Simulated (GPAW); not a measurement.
# BeSe: what the settings do to the optical spectrum

Aim: to see which settings the spectrum of BeSe depends on, and what each costs. The cell comes from an older database entry, whose edges can differ from later determinations, mostly by under a per cent.

Calculated with GPAW 26.7.0; DFT, PBE, plane-wave PAW (GPAW data sets), scalar-relativistic, RPA, optical limit.

Most raw output is cut from this account.

The database entry behind the starting cell differs from later determinations by our own check (about 1.3 % short), so it need not match the best structure at ambient conditions.

### 1. Set-up

Symmetry: F-43m, No. 216, cubic system. The conventional cell has a = 5.070 Å, b = 5.070 Å, c = 5.070 Å, α = 90.00°, β = 90.00°, γ = 90.00°. Nearest to Se lie 4 Be at 2.20 Å. Be has 4 Se at 2.20 Å nearest. Farther neighbours and most contacts between anions are not listed.

Coordinates:

```cif
data_structure
_symmetry_space_group_name_H-M 'F-43m'
_symmetry_Int_Tables_number 216
_cell_length_a 5.0700
_cell_length_b 5.0700
_cell_length_c 5.0700
_cell_angle_alpha 90.000
_cell_angle_beta 90.000
_cell_angle_gamma 90.000
_cell_volume 130.32
loop_
_atom_site_label
_atom_site_type_symbol
_atom_site_symmetry_multiplicity
_atom_site_Wyckoff_symbol
_atom_site_fract_x
_atom_site_fract_y
_atom_site_fract_z
_atom_site_occupancy
Se1 Se 4 c 0.25000 0.25000 0.25000 1
Be1 Be 4 a 0.00000 0.00000 0.00000 1
```

### 2. Ground state

The self-consistent density comes first; it also tells whether there is a gap, which decides the occupations and the need for a Drude term.

This step: DFT, PBE, plane-wave PAW (GPAW data sets), scalar-relativistic, ground state (GPAW 26.7.0).

The input, gs.py:

```python
from ase import Atoms
from ase.dft.bandgap import bandgap
from gpaw import GPAW, PW, FermiDirac

atoms = Atoms(['Se', 'Be'],
              cell=[[0.000000000000, 2.535000000000, 2.535000000000],
                    [2.535000000000, 0.000000000000, 2.535000000000],
                    [2.535000000000, 2.535000000000, 0.000000000000]],
              scaled_positions=[[0.750000000000, 0.750000000000, 0.750000000000],
                                [0.000000000000, 0.000000000000, 0.000000000000]],
              pbc=[True, True, True])
atoms.calc = GPAW(mode=PW(500), xc='PBE', kpts={'size': (8, 8, 8), 'gamma': True},
                  occupations=FermiDirac(0.05), maxiter=150, txt='gs.txt')
print('energy (eV)', atoms.get_potential_energy())
print('Fermi level (eV)', atoms.calc.get_fermi_level())
print('valence electrons', atoms.calc.get_number_of_electrons())
print('gap (eV)', bandgap(atoms.calc, output=None)[0])
print('direct gap (eV)', bandgap(atoms.calc, direct=True, output=None)[0])
atoms.calc.write('gs.gpw')
```

Started as:

```
$ OMP_NUM_THREADS=1 python gs.py
```

Wall time 3.5 s (1 thread of Arm Neoverse V2, shared host); peak memory 0.13 GiB.

Numbers from this step:

```
energy                 : -8.745 eV
Fermi energy           : 6.703 eV
gap on the k-mesh      : 2.527 eV
direct gap on the mesh : 4.700 eV
electrons              : 8
```

There is a gap, 2.53 eV on this mesh (points off the mesh can give less), so no carriers' term is needed.

### 3. Bands for the response

The response needs many more empty bands than the density does.

This step: DFT, PBE, plane-wave PAW (GPAW data sets), scalar-relativistic, bands at fixed density (GPAW 26.7.0).

The input, nscf.py:

```python
from ase.dft.bandgap import bandgap
from gpaw import GPAW, FermiDirac

calc = GPAW('gs.gpw').fixed_density(kpts={'size': (12, 12, 12), 'gamma': True}, nbands=28, convergence={'bands': 22},
                                    occupations=FermiDirac(0.001), txt='nscf.txt')
print('gap (eV)', bandgap(calc, output=None)[0])
print('direct gap (eV)', bandgap(calc, direct=True, output=None)[0])
print('top band over the Fermi level (eV)', min(calc.get_eigenvalues(kpt=k)[21] for k in range(len(calc.get_ibz_k_points()))) - calc.get_fermi_level())
calc.write('full.gpw', mode='all')
```

Started as:

```
$ OMP_NUM_THREADS=1 python nscf.py
```

Run time: 19 s. Hardware: 1 thread; peak memory 0.17 GiB.

### 4. Dielectric function, RPA

Transitions between filled and empty bands, summed over the zone, give the optical response, so mesh, band count and broadening shape it.

The induced potential is part of this response.

This step: DFT, PBE, plane-wave PAW (GPAW data sets), scalar-relativistic, RPA, optical limit (GPAW 26.7.0).

The input, df.py:

```python
from gpaw.response.df import DielectricFunction

df = DielectricFunction('full.gpw', frequencies={'type': 'nonlinear', 'domega0': 0.03, 'omega2': 8},
                        ecut=60,
                        eta=0.15,
                        nbands=22,
                        txt='df.txt')
for direction in ['x']:
    df.get_dielectric_function(xc='RPA', direction=direction, filename=f'df_{direction}.csv')
```

Started as:

```
$ OMP_NUM_THREADS=1 python df.py
```

Run time: 3.3 s. Hardware: 1 thread; peak memory 0.18 GiB.

Numbers from this step:

```
electronic dielectric constant ε∞, mean over x, y and z (by symmetry where fewer were run) : 5.664
main peak of Im epsilon, first axis                                                        : 6.296 eV
```

Values under the direct gap are tails of Lorentzian lines. Table of Im ε, E ∥ x by photon energy; read off at these points:

```
photon energy (eV)  Im ε, E ∥ x
              0.00            0
              0.50       0.0150
              1.00       0.0311
              1.50       0.0498
              2.00       0.0731
              2.50        0.105
              3.00        0.151
              3.50        0.227
              4.00        0.378
              4.50        0.860
              5.00         3.58
              5.50         7.89
              6.00         13.8
              6.28         16.6
              6.50         13.4
              7.00         12.9
              7.50         8.22
              8.00         6.44
              8.50         5.09
              9.00         5.29
              9.50         4.53
             10.00         2.33
             10.50         1.66
             11.00         2.59
             11.50         2.20
             12.00         1.69
             12.50         1.30
             13.00         1.51
             13.50         1.17
             14.00        0.910
             14.50        0.985
             15.00        0.981
             15.50        0.599
             16.00        0.627
             16.50        0.659
             17.00        0.544
             17.50        0.536
             18.00        0.479
             18.50        0.427
             19.00        0.483
             19.50        0.449
             20.00        0.388
             20.50        0.350
             21.00        0.351
             21.50        0.316
```

The Im ε, E ∥ x has its highest peak at 6.28 eV. 

### 5. ALDA kernel

ALDA on top of RPA lets exchange and correlation respond too.

This step: DFT, PBE, plane-wave PAW (GPAW data sets), scalar-relativistic, linear-response TDDFT with the ALDA kernel, optical limit (GPAW 26.7.0).

Edit df.py of step 4 so:

```diff
@@ -8,2 +8,2 @@
 for direction in ['x']:
-    df.get_dielectric_function(xc='RPA', direction=direction, filename=f'df_{direction}.csv')
+    df.get_dielectric_function(xc='ALDA', direction=direction, filename=f'df_{direction}.csv')
```

Started as:

```
$ OMP_NUM_THREADS=1 python df.py
```

The job ended after 4 s (1 thread; peak memory 0.38 GiB).

This step gave:

| Item | Value |
| --- | --- |
| electronic dielectric constant ε∞, mean over x, y and z (by symmetry where fewer were run) | 6.009 |
| main peak of Im epsilon, first axis | 6.235 eV |

The runs together. Im ε against photon energy; read off at these points:

```csv
photon energy (eV),base run,ALDA kernel
0.00,0,0
0.50,0.0150,0.0168
1.00,0.0311,0.0349
1.50,0.0498,0.0559
2.00,0.0731,0.0824
2.50,0.105,0.118
3.00,0.151,0.172
3.50,0.227,0.261
4.00,0.378,0.440
4.50,0.860,1.02
5.00,3.58,4.33
5.50,7.89,9.90
6.00,13.8,16.9
6.23,16.3,18.5
6.28,16.6,18.5
6.50,13.4,13.9
7.00,12.9,13.3
7.50,8.22,8.09
8.00,6.44,6.31
8.50,5.09,5.16
9.00,5.29,5.26
9.50,4.53,4.15
10.00,2.33,2.16
10.50,1.66,1.64
11.00,2.59,2.57
11.50,2.20,2.14
12.00,1.69,1.55
12.50,1.30,1.27
13.00,1.51,1.43
13.50,1.17,1.10
14.00,0.910,0.862
14.50,0.985,0.941
15.00,0.981,0.878
15.50,0.599,0.562
16.00,0.627,0.599
16.50,0.659,0.628
17.00,0.544,0.502
17.50,0.536,0.515
18.00,0.479,0.453
18.50,0.427,0.412
19.00,0.483,0.462
19.50,0.449,0.412
20.00,0.388,0.363
20.50,0.350,0.329
21.00,0.351,0.307
21.50,0.316,0.279
```

ε∞ goes from 5.66 to 6.01 and the main peak goes from 6.30 to 6.24 eV, at about the same cost with the bands' step included (this step alone took 4 s, against 3.3 s).

### 6. Results

* electronic dielectric constant ε∞, mean over x, y and z (by symmetry where fewer were run) (RPA): 5.66
* main peak of Im epsilon, first axis: 6.30 eV

ε∞ moves in “ALDA kernel” (+6 %). On the mesh the gap is 2.53 eV and the least direct gap 4.70 eV, so on this mesh the band edges lie at different points. In the base spectrum excitons and phonon-assisted transitions are missing; PBE gaps are as a rule too small, which pulls the onset down and ε∞ up. The sum runs over mesh points, so small or evenly spaced maxima can still be ripples of the mesh.

[Machine, clock and banner lines and Python warnings are left out of the logs.]

[Logs are printed without paths, hosts, clocks, repeated set-up lines and the standing remarks that a program may print on its own settings, such as how far it seeks lower states.]

[Hosts, paths, dates, database ids (printed as entryN), source tags and the programs' standing remarks are cut or masked in the printed files.]
